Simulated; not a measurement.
# Ga2SeS (model structure): what the settings do to the optical spectrum, part 2 of 2

Aim: to see which settings the spectrum of Ga2SeS (model structure) depends on, and what each costs. The structure is a model built here, which may or may not match a known phase.

DFT, PBE, plane-wave PAW, default files, scalar-relativistic, independent-particle optical response without local fields.

So far. Step 4 (Sum at the mesh points, 14×14×1): The static polarisability hardly moves (4.503 to 4.507 Å) and the least direct gap stays at 2.13 eV, in 47 % of the base run's time. Step 5 (Settings drawn wide): The static polarisability stays at 4.50 Å, the least direct gap stays at 2.13 eV, the onset stays at 2.24 eV and the strongest peak stays at 4.16 eV, at about the same cost.

## Step 6: A changed input

In this try the input is made faulty on purpose, to show what that does.

input.yaml reads:

```yaml
crystal:
  lattice:
    - [3.7216038207, -2.9e-09, 0.0]
    - [1.8608019129, 3.2230034501, 0.0]
    - [0.0, 0.0, 33.0250492031]
  atoms:
    - { symbol: Se, position: [0.6666666667, 0.6666666667, 0.2412400878] }
    - { symbol: Ga, position: [0.0, 0.0, 0.2779666081] }
    - { symbol: Ga, position: [0.0, 0.0, 0.3527744631] }
    - { symbol: S, position: [0.6666666667, 0.6666666667, 0.3842999654] }
  periodic: [true, true, false]
kpoints:
  mp_grid: { grid: [8, 8, 1] }
scf:
  occupations: { method: fixed }
  max_iter: 60
hamiltonian:
  xc: pbe
  pseudopotentials: { kind: paw }
output:
  optics:
    e_range: [0, 15]
    de: 0.05
    sigma: 0.1
    nscf_kmesh: { grid: [1, 1, 1] }
    bands: { spectra_wanted_up_to: 15 }
    kdotp_interpolation: "off"
```

Run with:

```console
$ dft run input.yaml --threads 4 --pin off --max-ram 8192MiB --backend cpu --events-out ev --progress --plain --runs-dir out
```

Numbers of over 12 decimals in the logs are rounded to 6 here.

What it wrote:

```text
[...]
Crystal: 4 atoms, lattice volume = 396.127 Å³
Basis set: ecut = 420 eV, 7779 PW (Γ)
Bands: 29, of which v1, the nominal top of the filled ones, is band 24 counted from 1 (23 counted from 0)
Symmetry: 6 space group operations
[...]
k-points: 10 of 64 (time reversal used)
[...]
SCF iter   1: F=—  HF=-13939.641394 eV  |F-HF|=—  |Δ(HF+E_count)|=         —  Δρ=9.27e-4  dr2=1.79e-2  ethr=1.77e-3  ⟨swp⟩=6.5  Hψ=1263  notcnv=0  defer=30
[...]
SCF iter  13: F=-13939.637983 eV  HF=-13939.637983 eV  |F-HF|=7.46e-11  |Δ(HF+E_count)|=  2.73e-11  Δρ=1.43e-8  dr2=4.03e-12  ethr=1.00e-12  ⟨swp⟩=15.9  Hψ=1443  notcnv=0
SCF 1 converged in 13 iterations: F = -13939.637983 eV  dr2 = 4.03e-12
[...]
NSCF: frozen V_eff on 1 k-points
WARN: output.optics: on 1 of the rows wanted, those up to 15.000 eV, the energy-loss function is not bounded in the bands left out, and is left empty along some axis. In full: what the bands over the 91 summed would add to eps1, eps2 and the energy-loss function is held between a lower and an upper bound (13 Lanczos steps). eps1, eps2 and their loss function (loss_summed_bands) are given on every row as the summed ba [...]
SCF converged after 13 iterations
Free energy (F): -13939.637983 eV
[...]
Internal energy: -13939.637983 eV  (E = F + TS)
E sigma→0 (E₀):  -13939.637983 eV
Fermi energy:    -6.018741 eV
[...]
--- Band table (eV; the first three rows and the last of 10) ---
  k-point 0: bands = [... 20 lower, -7.1723, -6.2424, -6.2424, -6.1242, -3.9912, -2.8029, -1.0658, -1.0658, ... 1 higher]
  k-point 1: bands = [... 20 lower, -7.3723, -7.3043, -6.4879, -6.0187, -3.2516, -2.2250, -1.4372 (-1.4372°), -0.8002, ... 1 higher]
  k-point 2: bands = [... 20 lower, -8.1415, -7.7922, -6.9833, -6.1530, -3.1106, -2.8447, -0.8283 (-0.8283°), -0.6068, ... 1 higher]
  k-point 9: bands = [... 20 lower, -9.2653, -8.2599, -7.4982, -7.3309, -3.2102, -2.6015, -1.2343, -0.3158, ... 1 higher]
  ° read free of the cell's end (the report's vacuum.weakly_bound_levels)
```

Wall time 2.5 s (4 threads of AMD EPYC 9R45, shared host); peak memory 0.71 GiB.

The run finished. A setting was moved off its sound value on purpose, so it serves as a test and not as the result.

The fault put into the input: one k-point with the interpolation off (output.optics.kdotp_interpolation = "off" and output.optics.nscf_kmesh.grid = [1, 1, 1]).

The base run's input doesn't have this fault.

The static polarisability goes from 4.50 to 23.7 Å and the least direct gap stays at 2.13 eV, in 8.9 % of the base run's time.

The absorbance of the free sheet has structure finer than the step of the table below, so its rows give means over 0.5 eV, whole bins alone (the curve runs from 0 to 15 eV). Peaks (eV: height): sound run 4.15: 27.7, 4.65: 27.4, 6.40: 20.1; this run 2.25: 49.3, 3.25: 49.5, 4.35: 47.3, 5.15: 46.6, 6.10: 49.9, 6.50: 49.7, 7.45: 46.5.

The runs together. Absorbance of the free sheet against photon energy; means over each step:

```
photon energy (eV)  sound run (%)  this run (%)
               1.5              0             0
               2.0         0.0632          11.3
               2.5          0.960          13.5
               3.0           2.77          17.7
               3.5           7.46          29.1
               4.0           18.5          1.87
               4.5           23.3          19.8
               5.0           23.7          21.7
               5.5           17.9          6.77
               6.0           15.7          25.1
               6.5           18.1          27.3
               7.0           17.0          1.70
               7.5           13.8          22.7
               8.0           10.3         0.531
               8.5           8.91          3.61
               9.0           7.56         0.186
               9.5           6.93         0.343
              10.0           7.54          5.40
              10.5           6.31          16.4
              11.0           4.76          3.31
              11.5           4.31          10.2
              12.0           4.47          10.8
              12.5           3.32          3.18
              13.0           2.90          2.15
              13.5           2.44          4.63
              14.0           2.42         0.730
              14.5           2.77       0.00126
```

## Step 7: Spin-orbit coupling

Spin-orbit coupling splits p, d and f bands, most on heavy atoms, and doubles the states to solve for.

This step: DFT, PBE, plane-wave PAW, default files, with spin-orbit coupling, independent-particle optical response without local fields.

input.yaml, the sections that differ from step 6:

```yaml
scf:
  occupations: { method: fixed }
hamiltonian:
  xc: pbe
  pseudopotentials: { kind: paw_fr }
magnetization:
  noncollinear: true
  spin_orbit: true
output:
  optics:
    e_range: [0, 15]
    de: 0.05
    sigma: 0.1
    nscf_kmesh: { grid: [15, 15, 1] }
    bands: { spectra_wanted_up_to: 15 }
# crystal, kpoints: as in step 6
```

What it wrote:

```text
[...]
Crystal: 4 atoms, lattice volume = 396.127 Å³
Basis set: ecut = 420 eV, 7779 PW (Γ)
Bands: 58, of which v1, the nominal top of the filled ones, is band 48 counted from 1 (47 counted from 0)
[...]
k-points: 10 of 64 (time reversal used)
[...]
SCF 1 converged in 16 iterations: F = -13939.968188 eV  dr2 = 4.36e-12
[...]
SCF converged after 16 iterations
Magnetization: |M| = 0.0000 μB,  M = (+0.0000, +0.0000, +0.0000) μB
[...]
Free energy (F): -13939.968188 eV
[...]
Fermi energy:    -5.990904 eV
[...]
(head of the table of spectra)
# eps_inf(xx yy zz) = 2.716938 2.716938 2.520954
# eps_inf_bands = all
# eps_inf_summed_bands(xx yy zz) = 2.702415 2.702415 2.506288
# eps_inf_completed(xx yy zz) = 2.716938 2.716938 2.520954
# k_sum = mesh_cells
# eps2_relative_error = 0.0014
# eps_inf_relative_error = 0.0040
# f_sum_n_eff(xx yy zz) = 18.737339 18.737339 18.666950 of n_electrons = 48.000000
# f_sum_n_eff_momentum_only(xx yy zz) = 19.616386 19.616386 19.508001
# n_bands = 182
# n_bands_set_by = photon_energy
# valid_up_to_ev = 21.639964
# evaluated_top_ev = 71.000000
# all_electron_strengths = true
# band_completion = completed
# lanczos_steps = 6
# wanted_up_to_ev = 15.000000
# change_inside_cells = 0.0000 (estimated)
```

It took 3.5 min on 4 threads; peak memory 4.2 GiB.

Read-outs, printed or worked out from the files:

- static polarisability along x: 4.512 Å
- onset (0.5 % absorbance, or the direct gap if higher): 2.160 eV
- strongest absorbance peak: 4.659 eV
- peak absorbance: 27.43 %
- least direct gap on the mesh: 2.091 eV
- bands summed: 182
- spectra valid up to: 21.64 eV
- program's estimate of the k-sum error in Im epsilon: 0.14 %

The absorbance of the free sheet has structure finer than the step of the table below, so its rows give means over 0.5 eV, whole bins alone (the curve runs from 0 to 15 eV). Peaks (eV: height): base run 4.15: 27.7, 4.65: 27.4, 6.40: 20.1; spin-orbit coupling 4.15: 26.7, 4.65: 27.4, 6.40: 20.5.

The runs together. Table of absorbance of the free sheet by photon energy; means over each step:

```
photon energy (eV)  base run (%)  spin-orbit coupling (%)
               1.5             0                        0
               2.0        0.0632                    0.189
               2.5         0.960                    0.854
               3.0          2.77                     2.85
               3.5          7.46                     7.69
               4.0          18.5                     18.3
               4.5          23.3                     23.3
               5.0          23.7                     23.7
               5.5          17.9                     17.9
               6.0          15.7                     15.7
               6.5          18.1                     17.9
               7.0          17.0                     17.0
               7.5          13.8                     13.8
               8.0          10.3                     10.4
               8.5          8.91                     8.93
               9.0          7.56                     7.58
               9.5          6.93                     6.98
              10.0          7.54                     7.50
              10.5          6.31                     6.30
              11.0          4.76                     4.79
              11.5          4.31                     4.32
              12.0          4.47                     4.43
              12.5          3.32                     3.35
              13.0          2.90                     2.91
              13.5          2.44                     2.44
              14.0          2.42                     2.43
              14.5          2.77                     2.78
```

The static polarisability hardly moves (4.503 to 4.512 Å), the least direct gap goes from 2.13 to 2.09 eV, the onset goes from 2.24 to 2.16 eV and the strongest peak goes from 4.16 to 4.66 eV, at 7.5 times the base run's time.

## Step 8: Functional PBEsol

Another local or semilocal functional on the same cell shows how much of the result is the choice of functional.

This step: DFT, PBEsol, plane-wave PAW, default files, scalar-relativistic, independent-particle optical response without local fields.

Changes to input.yaml since step 7:

```diff
@@ -16,7 +16,4 @@
 hamiltonian:
-  xc: pbe
-  pseudopotentials: { kind: paw_fr }
-magnetization:
-  noncollinear: true
-  spin_orbit: true
+  xc: pbesol
+  pseudopotentials: { kind: paw }
 output:
```

What it wrote:

```text
[...]
Crystal: 4 atoms, lattice volume = 396.127 Å³
Basis set: ecut = 420 eV, 7779 PW (Γ)
Bands: 29, of which v1, the nominal top of the filled ones, is band 24 counted from 1 (23 counted from 0)
[...]
k-points: 10 of 64 (time reversal used)
[...]
SCF 1 converged in 12 iterations: F = -13797.835742 eV  dr2 = 4.65e-12
[...]
SCF converged after 12 iterations
Free energy (F): -13797.835742 eV
[...]
Fermi energy:    -6.040348 eV
[...]
(head of the table of spectra)
# eps_inf(xx yy zz) = 2.769102 2.769102 2.539885
# eps_inf_bands = all
# eps_inf_summed_bands(xx yy zz) = 2.754584 2.754584 2.525224
# eps_inf_completed(xx yy zz) = 2.769102 2.769102 2.539885
# k_sum = mesh_cells
# eps2_relative_error = 0.0004
# eps_inf_relative_error = 0.0039
# f_sum_n_eff(xx yy zz) = 18.751564 18.751564 18.681719 of n_electrons = 48.000000
# f_sum_n_eff_momentum_only(xx yy zz) = 19.638768 19.638768 19.532517
# n_bands = 91
# n_bands_set_by = photon_energy
# valid_up_to_ev = 21.705872
# evaluated_top_ev = 70.450000
# all_electron_strengths = true
# band_completion = completed
# lanczos_steps = 6
# wanted_up_to_ev = 15.000000
# change_inside_cells = 0.0000 (estimated)
```

Run time: 28 s. Hardware: 4 threads; peak memory 1.6 GiB; 1.8 min of CPU time.

Numbers from this step:

- static polarisability along x: 4.649 Å
- onset (0.5 % absorbance, or the direct gap if higher): 2.180 eV
- strongest absorbance peak: 4.581 eV
- peak absorbance: 27.68 %
- least direct gap on the mesh: 2.065 eV
- bands summed: 91
- spectra valid up to: 21.71 eV
- program's estimate of the k-sum error in Im epsilon: 0.04 %
- electrons in the f-sum: 18.75

The absorbance of the free sheet has structure finer than the step of the table below, so its rows give means over 0.5 eV, whole bins alone (the curve runs from 0 to 15 eV). Peaks (eV: height): base run 4.15: 27.7, 4.65: 27.4, 6.40: 20.1; functional PBEsol 4.10: 27.5, 4.60: 27.6, 6.35: 20.0.

The runs together. The absorbance of the free sheet by photon energy; means over each step:

```
photon energy (eV)  base run (%)  functional PBEsol (%)
               1.5             0                      0
               2.0        0.0632                  0.154
               2.5         0.960                  0.973
               3.0          2.77                   3.45
               3.5          7.46                   8.22
               4.0          18.5                   20.0
               4.5          23.3                   23.9
               5.0          23.7                   23.1
               5.5          17.9                   17.5
               6.0          15.7                   16.2
               6.5          18.1                   17.9
               7.0          17.0                   16.9
               7.5          13.8                   13.1
               8.0          10.3                   9.90
               8.5          8.91                   8.61
               9.0          7.56                   7.36
               9.5          6.93                   6.86
              10.0          7.54                   7.33
              10.5          6.31                   6.03
              11.0          4.76                   4.77
              11.5          4.31                   4.07
              12.0          4.47                   4.40
              12.5          3.32                   3.24
              13.0          2.90                   2.76
              13.5          2.44                   2.36
              14.0          2.42                   2.39
              14.5          2.77                   2.70
```

The static polarisability goes from 4.50 to 4.65 Å, the least direct gap goes from 2.13 to 2.07 eV, the onset goes from 2.24 to 2.18 eV and the strongest peak goes from 4.16 to 4.58 eV, at about the same cost.

## Step 9: Runs side by side

Missteps, static runs and runs along another axis are left out of this table.

Times are for 4 threads of AMD EPYC 9R45, shared host. The series side by side:

```
no.                                                run  static polarisability along x (Å)  least direct gap on the mesh (eV)     time  memory (GiB)
  1                                           spectrum                              4.503                              2.133     28 s           1.5
  2  sum at the mesh points, 14×14×1 (k not converged)                              4.507                              2.133     13 s           1.3
  3                                settings drawn wide                              4.503                              2.133     28 s           1.6
  4                                spin-orbit coupling                              4.512                              2.091  3.5 min           4.2
  5                                  functional PBEsol                              4.649                              2.065     28 s           1.6
```

## Step 10: Outcome

| Property | Result |
| --- | --- |
| static polarisability along x | 4.50 Å |
| onset (0.5 % absorbance, or the direct gap if higher) | 2.24 eV |
| strongest absorbance peak | 4.16 eV |
| peak absorbance | 27.7 % |

**Reading.** The static polarisability, missteps apart, moves most in “functional PBEsol” (+3 %). It changes by under 1 % in “spin-orbit coupling”, “sum at the mesh points, 14×14×1” and “settings drawn wide”. In the base run the highest peak of the absorbance is 27.7 % of normally incident light, at 4.16 eV (E ∥ x, up to 15 eV). Across the runs of step 9 the static polarisability along x runs from 4.50 Å (spectrum) to 4.65 Å (functional PBEsol), while the wall time spans a factor of 16. Excitons and phonon-assisted transitions are missing, and so are local fields; PBE gaps are as a rule too small, which pulls the onset down and the polarisability up. In the base run ε includes the program's bounded estimate of what the bands above those summed add. In the base run the cell is 33.0 Å high, and the in-plane polarisability is (ε − 1) times that height over 4π; a run in another cell uses its own height.

[Logs are printed without paths, hosts, clocks, repeated set-up lines and the standing remarks that a program may print on its own settings, such as how far it seeks lower states.]

[Hosts, paths, dates, database ids (printed as entryN), source tags and the programs' standing remarks are cut or masked in the printed files.]
